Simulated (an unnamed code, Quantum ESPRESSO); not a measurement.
## LiC (Immm): what goes wrong in a phonon run

Aim: a sound run on LiC (Immm), then inputs with one fault each.

Program: Quantum ESPRESSO 7.5. Level of theory: DFT LDA, scalar-relativistic, plane waves, GBRV ultrasoft pseudopotentials. Results are calculated unless marked as measured.

## (1) Starting point

It takes space group Immm (No. 71, orthorhombic). Conventional cell: a = 3.505 Å, b = 4.741 Å, c = 5.196 Å, α = 90.00°, β = 90.00°, γ = 90.00°. Nearest to Li lie 6 C at 2.14 to 2.30 Å. Nearest to C lie 1 C at 1.25 Å and 6 Li at 2.14 to 2.30 Å. Farther neighbours are not listed.

## (2) Self-consistent run for the response

The response is built on this ground state, so it is converged far tighter than an energy would need. With a gap, occupations are fixed, which also allows the response to an electric field.

File scf.in:

```
 &control
    calculation='scf',
    prefix='x',
    outdir='./tmp',
    pseudo_dir='./pseudo',
    tprnfor=.true.,
    tstress=.true.,
 /
 &system
    ibrav=0,
    nat=4,
    ntyp=2,
    ecutwfc=45.0,
    ecutrho=270.0,
    occupations='fixed',
    nbnd=9,
 /
 &electrons
    conv_thr=1.0d-12,
    mixing_beta=0.7,
    electron_maxstep=100,
 /
ATOMIC_SPECIES
 Li      6.9400  Li.upf
 C      12.0110  C.upf
CELL_PARAMETERS angstrom
    -1.752426813    2.370389298    2.597798060
     1.752426813   -2.370389298    2.597798060
     1.752426813    2.370389298   -2.597798060
ATOMIC_POSITIONS crystal
 Li     0.738640956   0.238640956   0.500000000
 Li     0.261359044   0.761359044   0.500000000
 C      0.131904540   0.000000000   0.131904540
 C      0.868095460   0.000000000   0.868095460
K_POINTS automatic
 8 8 8 0 0 0
```

On the command line:

```bash
$ OMP_NUM_THREADS=1 mpirun -n 4 pw.x -nk 4 -in scf.in > scf.out
```

The program printed:

```text
[banners, grids, parts of the stress and lines that vanish by symmetry left out]
Program PWSCF v.7.5
     Message from routine setup:
     using ibrav=0 with symmetry is DISCOURAGED, use correct ibrav instead
[...]
kinetic-energy cutoff     =      45.0000  Ry
     charge density cutoff     =     270.0000  Ry
     scf convergence threshold =      1.0E-12
[...]
Exchange-correlation= SLA  PZ   NOGX NOGC
                           (   1   1   0   0   0   0   0)
[...]
8 Sym. Ops., with inversion, found
[...]
number of k points=    95
[...]
End of self-consistent calculation
[...]
highest occupied, lowest unoccupied level (ev):     1.2358    4.3002
!    total energy              =     -51.62977217 Ry
[...]
convergence has been achieved in  16 iterations
[...]
atom    1 type  1   force =     0.00000000   -0.00000000   -0.00001038
     atom    2 type  1   force =    -0.00000000    0.00000000    0.00001038
     atom    3 type  2   force =    -0.00000000    0.00004445   -0.00000000
     atom    4 type  2   force =     0.00000000   -0.00004445   -0.00000000
     Total force =     0.000065     Total SCF correction =     0.000001
[...]
total   stress  (Ry/bohr**3)                   (kbar)     P=       -0.50
[...]
XML data file, charge density, pseudopotentials, collected wavefunctions

   JOB DONE.
```

Wall time 6.4 s (4 MPI ranks of Arm Neoverse V2, shared host).

This step gave:

| Property | Result |
| --- | --- |
| volume per atom | 10.79 Å³ |
| pressure | -0.05033 GPa |
| gap on the k-mesh | 3.064 eV |

The cell stands at -0.050 GPa, close enough for phonons.

## (3) Zone-centre response

At q = 0 one unit cell holds all displacements; symmetry groups them into irreducible representations that are solved one by one. The response to a field gives ε∞ and the Born charges, which polar modes need.

File ph.in:

```
phonons
 &inputph
    prefix='x',
    outdir='./tmp',
    fildyn='g.dyn',
    tr2_ph=1.0d-18,
    epsil=.true.,
 /
0.000000000 0.000000000 0.000000000
```

On the command line:

```bash
$ OMP_NUM_THREADS=1 mpirun -n 4 ph.x -nk 4 -in ph.in > ph.out
```

The program printed:

```text
[banners, grids, parts of the stress and lines that vanish by symmetry left out]
[banner, memory and clock lines left out]
Program PHONON v.7.5

     ./tmp/x.save/

     IMPORTANT: XC functional enforced from input :
     Exchange-correlation= PZ
                           (   1   1   0   0   0   0   0)
     Any further DFT definition will be discarded
     Please, verify this is what you really want

     G-vector sticks info

     Reading collected, re-writing distributed wavefunctions in ./tmp/

     Number and degeneracy of irreps per q-point
       N         xq(1)         xq(2)         xq(3)   N irreps
       1   0.000000000   0.000000000   0.000000000      12
     No degeneracy

     Calculation of q =    0.0000000   0.0000000   0.0000000

     phonons

     bravais-lattice index     =            0
     lattice parameter (alat)  =       7.4250  a.u.
     unit-cell volume          =     291.2873 (a.u.)^3
     number of atoms/cell      =            4
     number of atomic types    =            2
     kinetic-energy cut-off    =      45.0000  Ry
     charge density cut-off    =     270.0000  Ry
     convergence threshold     =      1.0E-18
     beta                      =       0.7000
     number of iterations used =            4
     Exchange-correlation= PZ
                           (   1   1   0   0   0   0   0)

     celldm(1)=    7.42504  celldm(2)=    0.00000  celldm(3)=    0.00000
     celldm(4)=    0.00000  celldm(5)=    0.00000  celldm(6)=    0.00000

     crystal axes: (cart. coord. in units of alat)
               a(1) = ( -0.4460  0.6033  0.6612 )
               a(2) = (  0.4460 -0.6033  0.6612 )
               a(3) = (  0.4460  0.6033 -0.6612 )

     reciprocal axes: (cart. coord. in units 2 pi/alat)
               b(1) = (  0.0000  0.8288  0.7562 )
               b(2) = (  1.1211  0.0000  0.7562 )
               b(3) = (  1.1211  0.8288  0.0000 )

     Atoms inside the unit cell:

     Cartesian axes

     site n.  atom      mass           positions (alat units)
        1  Li      6.9400   tau(    1) = (   -0.00000    0.60328    0.31556  )
        2  Li      6.9400   tau(    2) = (    0.44601    0.00000    0.34560  )
        3  C      12.0110   tau(    3) = (    0.00000    0.15915   -0.00000  )
        4  C      12.0110   tau(    4) = (    0.00000    1.04741    0.00000  )

     Computing dynamical matrix for
                    q = (   0.0000000   0.0000000   0.0000000 )

      9 Sym.Ops. (with q -> -q+G )

     G cutoff =  377.0520  (  21835 G-vectors)     FFT grid: ( 40, 40, 40)
     G cutoff =  251.3680  (  11821 G-vectors)  smooth grid: ( 32, 32, 32)
     number of k points=    95
                       cart. coord. in units 2pi/alat
        k(    1) = (   0.0000000   0.0000000   0.0000000), wk =   0.0039062
        k(    2) = (   0.1401328   0.1036001   0.0000000), wk =   0.0156250
        k(    3) = (   0.2802656   0.2072002   0.0000000), wk =   0.0156250
        [... further k-points left out ...]

     PseudoPot. # 1 for Li read from file:
     ./pseudo/Li.upf
     Pseudo is Ultrasoft, Zval =  3.0

     PseudoPot. # 2 for C  read from file:
     ./pseudo/C.upf
     Pseudo is Ultrasoft + core correction, Zval =  4.0

     Mode symmetry, D_2h (mmm)  point group:

     Electric field:
     Dielectric constant
     Born effective charges as d Force / d E

     Atomic displacements:
     There are   12 irreducible representations

     Representation     1      1 modes -  To be done

     Representation     2      1 modes -  To be done

     Representation     3      1 modes -  To be done

     Representation     4      1 modes -  To be done

     Representation     5      1 modes -  To be done

     Representation     6      1 modes -  To be done

     Representation     7      1 modes -  To be done

     Representation     8      1 modes -  To be done

     Representation     9      1 modes -  To be done

     Representation    10      1 modes -  To be done

     Representation    11      1 modes -  To be done

     Representation    12      1 modes -  To be done

     Alpha used in Ewald sum =   2.7000

     Electric Fields Calculation

      thresh= 1.000E-02 alpha_mix =  0.700 |ddv_scf|^2 =  5.582E-07

      [... iterations left out ...]
      thresh= 2.251E-10 alpha_mix =  0.700 |ddv_scf|^2 =  1.575E-19

     End of electric fields calculation

          Dielectric constant in cartesian axis

          (       3.134316338      -0.000000000       0.000000000 )
          (       0.000000000       3.996785371       0.000000000 )
          (       0.000000000      -0.000000000       3.438683277 )

          Effective charges (d Force / dE) in cartesian axis without acoustic sum rule applied (asr)

           atom    1  Li    Mean Z*:        0.90033
      Ex  (        0.93046       -0.00000        0.00000 )
      Ey  (        0.00000        0.85480        0.00000 )
      Ez  (       -0.00000        0.00000        0.91575 )
           atom    2  Li    Mean Z*:        0.90033
      Ex  (        0.93046       -0.00000        0.00000 )
      Ey  (       -0.00000        0.85480       -0.00000 )
      Ez  (        0.00000        0.00000        0.91575 )
           atom    3  C     Mean Z*:       -0.90647
      Ex  (       -0.93641       -0.00000        0.00000 )
      Ey  (       -0.00000       -0.86128        0.00000 )
      Ez  (        0.00000       -0.00000       -0.92172 )
           atom    4  C     Mean Z*:       -0.90647
      Ex  (       -0.93641        0.00000        0.00000 )
      Ey  (       -0.00000       -0.86128       -0.00000 )
      Ez  (        0.00000       -0.00000       -0.92172 )

          Effective charges Sum: Mean:       -0.01227
             -0.01190       -0.00000        0.00000
             -0.00000       -0.01297       -0.00000
              0.00000        0.00000       -0.01194

          Effective charges (d Force / dE) in cartesian axis with asr applied:
           atom    1  Li    Mean Z*:        0.90340
      E*x (        0.93343        0.00000       -0.00000 )
      E*y (        0.00000        0.85804        0.00000 )
      E*z (       -0.00000        0.00000        0.91873 )
           atom    2  Li    Mean Z*:        0.90340
      E*x (        0.93343       -0.00000       -0.00000 )
      E*y (       -0.00000        0.85804       -0.00000 )
      E*z (       -0.00000        0.00000        0.91873 )
           atom    3  C     Mean Z*:       -0.90340
      E*x (       -0.93343       -0.00000       -0.00000 )
      E*y (       -0.00000       -0.85804        0.00000 )
      E*z (       -0.00000        0.00000       -0.91873 )
           atom    4  C     Mean Z*:       -0.90340
      E*x (       -0.93343        0.00000        0.00000 )
      E*y (        0.00000       -0.85804       -0.00000 )
      E*z (        0.00000       -0.00000       -0.91873 )

     Representation #   1 mode #   1

     Self-consistent Calculation

      thresh= 1.000E-02 alpha_mix =  0.700 |ddv_scf|^2 =  1.217E-06

      [... iterations left out ...]
      thresh= 1.189E-10 alpha_mix =  0.700 |ddv_scf|^2 =  4.899E-21

     End of self-consistent calculation

     Convergence has been achieved

     Representation #   2 mode #   2

     Self-consistent Calculation

      thresh= 1.000E-02 alpha_mix =  0.700 |ddv_scf|^2 =  3.847E-06

      [... iterations left out ...]
      thresh= 3.478E-10 alpha_mix =  0.700 |ddv_scf|^2 =  1.003E-19

     End of self-consistent calculation

     Convergence has been achieved

     Representation #   3 mode #   3

     Self-consistent Calculation

      thresh= 1.000E-02 alpha_mix =  0.700 |ddv_scf|^2 =  4.073E-07

      [... iterations left out ...]
      thresh= 1.471E-10 alpha_mix =  0.700 |ddv_scf|^2 =  1.980E-21

     End of self-consistent calculation

     Convergence has been achieved

     Representation #   4 mode #   4

     Self-consistent Calculation

[...]
[... iterations left out ...]
[...]
End of self-consistent calculation

     Convergence has been achieved

     Representation #   5 mode #   5

     Self-consistent Calculation

[...]
[... iterations left out ...]
[...]
End of self-consistent calculation

     Convergence has been achieved

     Representation #   6 mode #   6

     Self-consistent Calculation

[...]
[... iterations left out ...]
[...]
End of self-consistent calculation

     Convergence has been achieved

     Representation #   7 mode #   7

     Self-consistent Calculation

[...]
[... iterations left out ...]
[...]
End of self-consistent calculation

     Convergence has been achieved

     Representation #   8 mode #   8

     Self-consistent Calculation

[...]
[... iterations left out ...]
[...]
End of self-consistent calculation

     Convergence has been achieved

     Representation #   9 mode #   9

     Self-consistent Calculation

[...]
[... iterations left out ...]
[...]
End of self-consistent calculation

     Convergence has been achieved

     Representation #  10 mode #  10

     Self-consistent Calculation

[...]
[... iterations left out ...]
[...]
End of self-consistent calculation

     Convergence has been achieved

     Representation #  11 mode #  11

     Self-consistent Calculation

      thresh= 1.000E-02 alpha_mix =  0.700 |ddv_scf|^2 =  4.521E-06

      [... iterations left out ...]
      thresh= 2.688E-10 alpha_mix =  0.700 |ddv_scf|^2 =  1.614E-19

     End of self-consistent calculation

     Convergence has been achieved

     Representation #  12 mode #  12

     Self-consistent Calculation

      thresh= 1.000E-02 alpha_mix =  0.700 |ddv_scf|^2 =  6.359E-07

      [... iterations left out ...]
      thresh= 1.321E-09 alpha_mix =  0.700 |ddv_scf|^2 =  1.324E-19

     End of self-consistent calculation

     Convergence has been achieved

     Number of q in the star =    1
     List of q in the star:
          1   0.000000000   0.000000000   0.000000000

          Dielectric constant in cartesian axis

          (       3.134316338      -0.000000000       0.000000000 )
          (       0.000000000       3.996785371       0.000000000 )
          (       0.000000000      -0.000000000       3.438683277 )

          Effective charges (d Force / dE) in cartesian axis without acoustic sum rule applied (asr)

           atom    1  Li    Mean Z*:        0.90033
      Ex  (        0.93046       -0.00000        0.00000 )
      Ey  (        0.00000        0.85480        0.00000 )
      Ez  (       -0.00000        0.00000        0.91575 )
           atom    2  Li    Mean Z*:        0.90033
      Ex  (        0.93046       -0.00000        0.00000 )
      Ey  (       -0.00000        0.85480       -0.00000 )
      Ez  (        0.00000        0.00000        0.91575 )
           atom    3  C     Mean Z*:       -0.90647
      Ex  (       -0.93641       -0.00000        0.00000 )
      Ey  (       -0.00000       -0.86128        0.00000 )
      Ez  (        0.00000       -0.00000       -0.92172 )
           atom    4  C     Mean Z*:       -0.90647
      Ex  (       -0.93641        0.00000        0.00000 )
      Ey  (       -0.00000       -0.86128       -0.00000 )
      Ez  (        0.00000       -0.00000       -0.92172 )

          Effective charges Sum: Mean:       -0.01227
             -0.01190       -0.00000        0.00000
             -0.00000       -0.01297       -0.00000
              0.00000        0.00000       -0.01194

          Effective charges (d Force / dE) in cartesian axis with asr applied:
           atom    1  Li    Mean Z*:        0.90340
      E*x (        0.93343        0.00000       -0.00000 )
      E*y (        0.00000        0.85804        0.00000 )
      E*z (       -0.00000        0.00000        0.91873 )
           atom    2  Li    Mean Z*:        0.90340
      E*x (        0.93343       -0.00000       -0.00000 )
      E*y (       -0.00000        0.85804       -0.00000 )
      E*z (       -0.00000        0.00000        0.91873 )
           atom    3  C     Mean Z*:       -0.90340
      E*x (       -0.93343       -0.00000       -0.00000 )
      E*y (       -0.00000       -0.85804        0.00000 )
      E*z (       -0.00000        0.00000       -0.91873 )
           atom    4  C     Mean Z*:       -0.90340
      E*x (       -0.93343        0.00000        0.00000 )
      E*y (        0.00000       -0.85804       -0.00000 )
      E*z (        0.00000       -0.00000       -0.91873 )

     Diagonalizing the dynamical matrix

     q = (    0.000000000   0.000000000   0.000000000 )

 **************************************************************************
     freq (    1) =      -0.346096 [THz] =     -11.544522 [cm-1]
     freq (    2) =      -0.341242 [THz] =     -11.382606 [cm-1]
     freq (    3) =      -0.295881 [THz] =      -9.869529 [cm-1]
     freq (    4) =       9.019482 [THz] =     300.857538 [cm-1]
     freq (    5) =       9.901875 [THz] =     330.291011 [cm-1]
     freq (    6) =      10.917153 [THz] =     364.157027 [cm-1]
     freq (    7) =      11.988797 [THz] =     399.903237 [cm-1]
     freq (    8) =      12.050246 [THz] =     401.952934 [cm-1]
     freq (    9) =      13.080359 [THz] =     436.313798 [cm-1]
     freq (   10) =      13.785536 [THz] =     459.835981 [cm-1]
     freq (   11) =      14.810412 [THz] =     494.022155 [cm-1]
     freq (   12) =      57.778111 [THz] =    1927.270342 [cm-1]
 **************************************************************************

     Mode symmetry, D_2h (mmm)  point group:

     freq (   1-   1) =        -11.5  [cm-1]   --> B_2u            I
     freq (   2-   2) =        -11.4  [cm-1]   --> B_3u            I
     freq (   3-   3) =         -9.9  [cm-1]   --> B_1u            I
     freq (   4-   4) =        300.9  [cm-1]   --> B_2g            R
     freq (   5-   5) =        330.3  [cm-1]   --> B_3g            R
     freq (   6-   6) =        364.2  [cm-1]   --> B_1g            R
     freq (   7-   7) =        399.9  [cm-1]   --> B_2u            I
     freq (   8-   8) =        402.0  [cm-1]   --> B_1u            I
     freq (   9-   9) =        436.3  [cm-1]   --> B_2g            R
     freq (  10-  10) =        459.8  [cm-1]   --> B_3u            I
     freq (  11-  11) =        494.0  [cm-1]   --> A_g             R
     freq (  12-  12) =       1927.3  [cm-1]   --> A_g             R
```

It took 2.4 min on 4 MPI ranks.

Numbers from this step:

```
miss of the charge sum rule                                       : 0.01296 e
largest acoustic frequency at the zone centre before the sum rule : -11.54 cm⁻¹
highest optical zone-centre mode (no LO-TO term)                  : 1927 cm⁻¹
lowest optical zone-centre mode                                   : 300.9 cm⁻¹
mean high-frequency dielectric constant                           : 3.523
largest Born charge in size (third of the trace)                  : 0.9065 e
```

(Part 1 of 2 ends here.)

[Host names and launcher messages were left out of these logs when they were recorded.]

[Logs are printed without paths, hosts, clocks, repeated set-up lines and the standing remarks that a program may print on its own settings, such as how far it seeks lower states.]

[Hosts, paths, dates, database ids (printed as entryN), source tags and the programs' standing remarks are cut or masked in the printed files.]
